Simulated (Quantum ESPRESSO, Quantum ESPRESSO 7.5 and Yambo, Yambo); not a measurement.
# CaF2 (Fluorite): G0W0 on several meshes in Yambo

Wanted: mesh dependence of G0W0 for CaF2 (Fluorite).

Program: Quantum ESPRESSO 7.5 and Yambo 5.3.0. Level of theory: PBE and many-body steps on it, plane waves. Results are calculated unless marked as measured.

## Step 1: The structure

The structure is cubic, space group Fm-3m (No. 225). Conventional cell: a = 5.462 Å, b = 5.462 Å, c = 5.462 Å, α = 90.00°, β = 90.00°, γ = 90.00°. Nearest to Ca lie 8 F at 2.37 Å. Nearest to F lie 4 Ca at 2.37 Å. Farther neighbours and most contacts between anions are not listed.

The cell and positions come from the Crystallography Open Database and are kept as given unless a step says otherwise.

## Step 2: Empty states on the mesh, 4×4×4 mesh, 492 bands

This step: Quantum ESPRESSO 7.5; DFT, PBE, plane waves, norm-conserving pseudopotentials.

The sums over transitions need many empty states on a uniform mesh; this step solves for them.

Contents of pw.in:

```
&control
  calculation = 'nscf'
  prefix = 'x'
  outdir = 'o'
  pseudo_dir = 'pseudo'
/
&system
  ibrav = 0
  nat = 3
  ntyp = 2
  ecutwfc = 72.0
  nbnd = 492
  force_symmorphic = .true.
/
&electrons
  conv_thr = 1e-9
  electron_maxstep = 80
  diago_full_acc = .true.
  diago_thr_init = 5e-6
/
ATOMIC_SPECIES
  Ca 40.078 Ca.upf
  F 18.998 F.upf
CELL_PARAMETERS angstrom
  0.0000000000 2.7310000000 2.7310000000
  2.7310000000 0.0000000000 2.7310000000
  2.7310000000 2.7310000000 -0.0000000000
ATOMIC_POSITIONS crystal
  Ca 0.0000000000 0.0000000000 0.0000000000
  F 0.2500000000 0.2500000000 0.2500000000
  F 0.7500000000 0.7500000000 0.7500000000
K_POINTS automatic
  4 4 4 0 0 0
```

Run with:

```console
$ OMP_NUM_THREADS=1 mpirun -n 4 pw.x -nk 4 -in pw.in > pw.out
```

Output:

```text
Program PWSCF v.7.5 starts

     This program is part of the open-source Quantum ESPRESSO suite
     for quantum simulation of materials; please cite
         "P. Giannozzi et al., J. Phys.:Condens. Matter 21 395502 (2009);
         "P. Giannozzi et al., J. Phys.:Condens. Matter 29 465901 (2017);
         "P. Giannozzi et al., J. Chem. Phys. 152 154105 (2020);
     in publications or presentations arising from this work. More details at

     Atomic positions and unit cell read from directory:
     o/x.save/

     Message from routine setup:
[...]
75.2374  75.2374  75.9584  75.9584  77.1925  77.1925  79.2063  79.6744
     [... 50 further rows ...]
   292.5420 292.6446 293.6435 294.6944 294.6944 294.7417 295.0058 295.0058
   295.7913 295.7913 296.8918 296.8918

          k = 0.3536 0.0000 0.0000 (  2858 PWs)   bands (ev):

     [... further k-points ...]

     highest occupied, lowest unoccupied level (ev):     3.3957   10.7279

     XML data file, pseudopotentials, collected wavefunctions

=------------------------------------------------------------------------------=
   JOB DONE.
=------------------------------------------------------------------------------=
```

Elapsed: 67 s, on 4 MPI ranks of Arm Neoverse V1, shared host; peak memory 0.79 GiB; 4.5 min of CPU time.

Numbers from this step:

```
gap                                                           : 7.332 eV
k of the valence top                                          : 0, -0.5, -0.5
k of the conduction bottom                                    : 0, 0, 0
least direct gap                                              : 7.585 eV
k points computed                                             : 8
lowest point of the top converged band, above the valence top : 290.0089 eV
```

On this mesh the gap is 7.332 eV.

The density comes from a self-consistent run that is not shown.

## Step 3: Conversion and set-up

This step: Yambo 5.3.0; conversion and set-up on PBE, plane waves, norm-conserving pseudopotentials.

The states are converted to the many-body program's format and the q mesh is built.

Run with:

```console
$ (cd o/x.save; p2y > p2y.log; mv SAVE ../..); yambo > setup.log
```

Output:

```text
 Yambo, version 5.3.0

 [02] CORE Variables Setup
 =========================

  [02.01] Unit cells
  ==================

  Cell kind             :  FCC
  Atoms in the cell     :  Ca  F
  number of Ca atoms    :  1
  number of F  atoms    :  2

  List of atomic masses
  Mass of Ca    :  40.07800
  Mass of F     :  18.99800

  List of atomic coordinates    : [cc]
  Ca1       :  0.000000  0.000000  0.000000  order 1
  F1       :  2.580421  2.580421  2.580421  order 2
  F2       :  7.741263  7.741263  7.741263  order 3

  Alat factors          :  5.160842  5.160842  5.160842 [a.u.]
[...]
==========================================

 IBZ Q-points                                      :   8
 BZ  Q-points                                      :   64

 K/Q-points units:
 rlu = crystal or reduced units; cc = cartesian coordinates; iku = interal k-units

 Q [1]          [rlu]:  0.000000  0.000000  0.000000
 Q [2]          [rlu]:  0.45732E-17  0.45732E-17  0.25000
 Q [3]          [rlu]: -0.91463E-17 -0.91463E-17 -0.50000
[...]
Q [7]          [rlu]: -0.34296E-17 -0.50000     -0.50000
 Q [8]          [rlu]:  0.250000 -0.500000 -0.250000

  [03.01] X indexes
  =================

   [03.01.01] Sigma indexes
   ========================

 [06] Game Over & Game summary
```

## Step 4: 4×4×4

Now the one-shot GW correction: screening in the RPA, then the self-energy of the levels asked for.

This step: G0W0 on PBE, plane waves, norm-conserving pseudopotentials.

Contents of gw2.in:

```
HF_and_locXC
gw0
dyson
ppa
em1d
rim_cut
RandQpts= 1000000
RandGvec= 1 RL
EXXRLvcs= 72 Ry
VXCRLvcs= 288 Ry
Chimod= "HARTREE"
% BndsRnXp
 1 | 208 |
%
NGsBlkXp= 17 Ry
% LongDrXp
 1 | 1 | 1 |
%
% GbndRnge
 1 | 208 |
%
DysSolver= "n"
ExtendOut
PPAPntXp= 27.21138 eV
% QPkrange
 7 | 7 | 11 | 14 |
 1 | 1 | 11 | 14 |
%
```

Run with:

```console
$ OMP_NUM_THREADS=1 mpirun -n 4 yambo -F gw2.in -J gw2 -C gw2 > gw2.log
```

Output:

```text
 Yambo, version 5.3.0

 [02] CORE Variables Setup
 =========================

  [... cell, symmetries and grids as in the set-up ...]

  [02.05] Energies & Occupations
  ==============================

  [X] === General ===
  [X] Electronic Temperature                        :  0.000000  0.000000 [eV K]
  [X] Bosonic    Temperature                        :  0.000000  0.000000 [eV K]
  [X] Finite Temperature mode                       : no
  [X] El. density                                   :  0.58914E+24 [cm-3]
  [X] Fermi Level                                   :  3.395697 [eV]

  [X] === Gaps and Widths ===
  [X] Conduction Band Min                           :  7.332238 [eV]
  [X] Valence Band Max                              :  0.000000 [eV]
  [X] Filled Bands                                  :  12
  [X] Empty Bands                                   :    13   492
  [X] Direct Gap                                    :  7.584991 [eV]
  [X] Direct Gap localized at k                     :  1
  [X] Indirect Gap                                  :  7.332238 [eV]
  [X] Indirect Gap between kpts                     :   7   1
  [X] Last valence band width                       :  0.829785 [eV]
  [X] 1st conduction band width                     :  2.070350 [eV]

 [03] Transferred momenta grid and indexing
 ==========================================

 IBZ Q-points                                      :   8
 BZ  Q-points                                      :   64

 K/Q-points units:
 rlu = crystal or reduced units; cc = cartesian coordinates; iku = interal k-units

 Q [1]          [rlu]:  0.000000  0.000000  0.000000
 Q [2]          [rlu]:  0.45732E-17  0.45732E-17  0.25000
 Q [3]          [rlu]: -0.91463E-17 -0.91463E-17 -0.50000
 Q [4]          [rlu]:  0.17148E-17  0.25000      0.25000
 Q [5]          [rlu]:  0.35773E-17  0.25000      0.50000
 Q [6]          [rlu]: -0.91463E-17  0.25000     -0.25000
 Q [7]          [rlu]: -0.34296E-17 -0.50000     -0.50000
 Q [8]          [rlu]:  0.250000 -0.500000 -0.250000

 [04] Coloumb potential Random Integration (RIM)
 ===============================================

  [04.01] RIM initialization
  ==========================

  * Diagonal components only detected *

  8 x (sBL volume)        :  0.112787 [a.u.]
  sBZ random points       :  1000000
  Points outside the sBZ  :   7968281
  RL volume               :  0.902294 [a.u.]
  Integrated volume       :  0.905885 [a.u.]

  [04.02] RIM integrals
  =====================

  Gamma point sphere radius             :  0.087640 [a.u.]
  Points outside the sphere             :   800476
  [Int_sBZ(q=0) 1/q^2]*(Vol_sBZ)^(-1/3) =:  7.776341
                                 should be <:  7.795600

  Summary of Coulomb integrals for non-metallic bands |Q|[au] RIM/Bare

  Q [1] 0.100000E-4 0.997530 * Q [2] 0.263591 1.070250
  Q [4] 0.304368 1.068537 * Q [6] 0.430442 1.029264
  Q [5] 0.504738 1.023645 * Q [3] 0.527181 1.020007
  Q [7] 0.608736 1.016961 * Q [8] 0.680588 1.014075

 [WARNING] [Xp] User bands 1-208 break level degeneracy

 [05] Dipoles
 ============

  [05.01] Setup: observables and procedures
  =========================================

 [06] Dynamic Dielectric Matrix (PPA)
 ====================================

 [WR./gw2//ndb.pp]---------------------------------------------------------------
  Brillouin Zone Q/K grids (IBZ/BZ)                :    8   64    8   64
  RL vectors                                       :   3527 [WF]
  Coulomb cutoff potential                         : none
  Electronic Temperature                           :  0.000000 [K]
  Bosonic    Temperature                           :  0.000000 [K]
  PPA    diel. fun.  energies                      : Perdew, Burke & Ernzerhof(X)+Perdew, Burke & Ernzerhof(C)
  wavefunctions                                    : Perdew, Burke & Ernzerhof(X)+Perdew, Burke & Ernzerhof(C)
  Global Gauge                                     : length
  X matrix size                                    :   339
  X band range                                     :    1  208
  X e/h energy range                               : -1.000000 -1.000000 [eV]
  X Time ordering                                  : R
  X Hxc Kernel                                     : HARTREE
  X Drude frequency                                :  0.000000  0.000000
  X poles                                          :  100.0000 [o/o]
  RL vectors in the sum                            :   3527
  [r,Vnl] included                                 : yes
  Field direction                                  :  0.577350E-5  0.577350E-5  0.577350E-5
  BZ energy Double Grid                            : no
  BZ energy DbGd points                            : 0
  BZ Q point size factor                           : -1.000000
  X Optical Averaged directions                    : none

 [07] Local Exchange-Correlation + Non-Local Fock
 ================================================

 [VXC] Plane waves :  22659
 [EXS] Plane waves :  2837

 QP @ state[ 1 ] K range:  1  1
 QP @ state[ 1 ] b range:  11  14
 QP @ state[ 2 ] K range:   7   7
 QP @ state[ 2 ] b range:  11  14

 [xc] Functional : Perdew, Burke & Ernzerhof(X)+Perdew, Burke & Ernzerhof(C)
 [xc] LIBXC used to calculate xc functional
  PP Number of Atomic Species                      :  2
  NLCC RL compoments                               :  22659
  PP Number of Atomic Species                      :  2
  NLCC RL compoments                               :  22659

 [xc] E_xc :  -14.53482 [Ha]
      E_xc :  -29.06964 [Ry]

  Local XC kind (lXC) : Perdew, Burke & Ernzerhof(X)+Perdew, Burke & Ernzerhof(C)
  Non-Local XC kind (nlXC) : Hartree-Fock

  Corrections @ K [1] :  [eV]
 <11|nlXC|11> = -30.27454 -0.52298E-17 <11|lXC|11> = -22.74376  0.18882E-15
 <12|nlXC|12> = -30.27452  0.44836E-17 <12|lXC|12> = -22.74376  0.37763E-15
 <13|nlXC|13> = -5.124454 -0.13344E-17 <13|lXC|13> = -9.285602 -0.18882E-15
 <14|nlXC|14> = -7.273026  0.10362E-17 <14|lXC|14> = -14.76295 -0.18882E-15

  Corrections @ K [7] :  [eV]
 <11|nlXC|11> = -30.05484  0.84532E-17 <11|lXC|11> = -22.57272  0.47204E-16
 <12|nlXC|12> = -30.68654 -0.10487E-16 <12|lXC|12> = -23.18222  0.18882E-15
 <13|nlXC|13> = -7.394849 -0.82610E-18 <13|lXC|13> = -13.31172 -0.11801E-16
 <14|nlXC|14> = -8.417166  0.10435E-17 <14|lXC|14> = -15.90136 -0.94408E-16

 [08] Dyson equation: Newton solver
 ==================================

  [08.01] G0W0 (W PPA)
  ====================

  [  GW  ] Bands range     :    1  208
  [GW/PPA] G damping       :  0.100000 [eV]

  QP @ state[ 1 ] K range:  1  1
  QP @ state[ 1 ] b range:  11  14
  QP @ state[ 2 ] K range:   7   7
  QP @ state[ 2 ] b range:  11  14

   Sc/G bands                                       :    1  208
   Sc/G damping                                     :  0.100000 ev
   Sc bands terminator                              : no
   Sx RL components                                 :  2837

   QP @ state[ 1 ] K range                          :  1  1
   QP @ state[ 1 ] b range                          :  11  14
   QP @ state[ 2 ] K range                          :   7   7
   QP @ state[ 2 ] b range                          :  11  14
   GF energies kind                                 : Perdew, Burke & Ernzerhof(X)+Perdew, Burke & Ernzerhof(C)
   GF WF`s kind                                     : Perdew, Burke & Ernzerhof(X)+Perdew, Burke & Ernzerhof(C)
   Xs energies kind                                 : Perdew, Burke & Ernzerhof(X)+Perdew, Burke & Ernzerhof(C)
   Xs WF`s kind                                     : Perdew, Burke & Ernzerhof(X)+Perdew, Burke & Ernzerhof(C)

 [11] Game Over & Game summary
```

Numbers from this step:

```yaml
g0w0_gap_on_the_points_computed: 10.36 eV
starting_gap_on_the_mesh: 7.332 eV
k_of_the_valence_top: 0, -0.5, -0.5
k_of_the_conduction_bottom: 0, 0, 0
least_direct_g0w0_gap_on_the_computed_points: 10.68 eV
z_at_the_valence_top: 0.8117
z_at_the_conduction_bottom: 0.8895
```

The gap on the mesh goes from 7.33 eV to 10.36 eV, a correction of +3.03 eV.

## Step 5: Empty states on the mesh, 2×2×2 mesh, 208 bands

This step: Quantum ESPRESSO 7.5; DFT, PBE, plane waves, norm-conserving pseudopotentials.

Changes to pw.in since step 2:

```diff
@@ -11,3 +11,3 @@
   ecutwfc = 72.0
-  nbnd = 492
+  nbnd = 208
   force_symmorphic = .true.
@@ -32,2 +32,2 @@
 K_POINTS automatic
-  4 4 4 0 0 0
+  2 2 2 0 0 0
```

Run with:

```console
$ OMP_NUM_THREADS=1 mpirun -n 4 pw.x -nk 4 -in pw.in > pw.out
```

Output:

```text
[banner, memory and clock lines left out]
Program PWSCF v.7.5 starts

     Atomic positions and unit cell read from directory:
     o/x.save/

     Message from routine setup:
     using ibrav=0 with symmetry is DISCOURAGED, use correct ibrav instead

     Message from routine divide_et_impera:
     suboptimal parallelization: some nodes have no k-points

     G-vector sticks info

     bravais-lattice index     =            0
     lattice parameter (alat)  =       7.2985  a.u.
     unit-cell volume          =     274.9107 (a.u.)^3
     number of atoms/cell      =            3
[...]
[... 14 further rows ...]
[...]
k =-0.3536-0.3536 0.3536 (  2824 PWs)   bands (ev):

[...]
[... 14 further rows ...]
[...]
k =-0.7071 0.0000 0.0000 (  2874 PWs)   bands (ev):

[...]
[... 14 further rows ...]
   150.4519 150.4519 152.3707 152.3707 153.1703 155.0305 155.0305 155.0546
   155.8261 156.4079 156.4079 159.2807 159.3034 159.6711 159.6711 159.8956

     highest occupied, lowest unoccupied level (ev):     3.3957   10.7279

     XML data file, pseudopotentials, collected wavefunctions
```

It took 7.3 s on 4 MPI ranks; peak memory 0.34 GiB.

This step gave:

```
gap                                                           : 7.332 eV
k of the valence top                                          : 0, -0.5, -0.5
k of the conduction bottom                                    : 0, 0, 0
least direct gap                                              : 7.585 eV
k points computed                                             : 3
lowest point of the top converged band, above the valence top : 156.4999 eV
```

On this mesh the gap is 7.332 eV.

## Step 6: Conversion and set-up

This step: Yambo 5.3.0; conversion and set-up on PBE, plane waves, norm-conserving pseudopotentials.

Run with:

```console
$ (cd o/x.save; p2y > p2y.log; mv SAVE ../..); yambo > setup.log
```

Output:

```text
 Yambo, version 5.3.0

 [02] CORE Variables Setup
 =========================

  [02.01] Unit cells
  ==================

  Cell kind             :  FCC
  Atoms in the cell     :  Ca  F
  number of Ca atoms    :  1
  number of F  atoms    :  2

  List of atomic masses
  Mass of Ca    :  40.07800
  Mass of F     :  18.99800

  List of atomic coordinates    : [cc]
  Ca1       :  0.000000  0.000000  0.000000  order 1
  F1       :  2.580421  2.580421  2.580421  order 2
  F2       :  7.741263  7.741263  7.741263  order 3

  Alat factors          :  5.160842  5.160842  5.160842 [a.u.]
[...]
0.000000  0.000000  0.000000  0.000000  0.000000  0.000000  0.000000  0.000000

 [03] Transferred momenta grid and indexing
 ==========================================

 IBZ Q-points                                      :  3
 BZ  Q-points                                      :   8

 K/Q-points units:
 rlu = crystal or reduced units; cc = cartesian coordinates; iku = interal k-units

 Q [1]          [rlu]:  0.000000  0.000000  0.000000
 Q [2]          [rlu]: -0.91463E-17 -0.91463E-17 -0.50000
 Q [3]          [rlu]: -0.34296E-17 -0.50000     -0.50000

  [03.01] X indexes
  =================

   [03.01.01] Sigma indexes
   ========================

 [06] Game Over & Game summary
```

(Continued in part 2 of 2.)

[Paths, hosts, dates, memory and timing lines, banners, echoed tables and standing remarks are left out of the program output.]

[Logs are printed without paths, hosts, clocks, repeated set-up lines and the standing remarks that a program may print on its own settings, such as how far it seeks lower states.]

[Runs of the session that timed out or met a known fault of the program may be left out.]

[Hosts, paths, dates, database ids (printed as entryN), source tags and the programs' standing remarks are cut or masked in the printed files.]
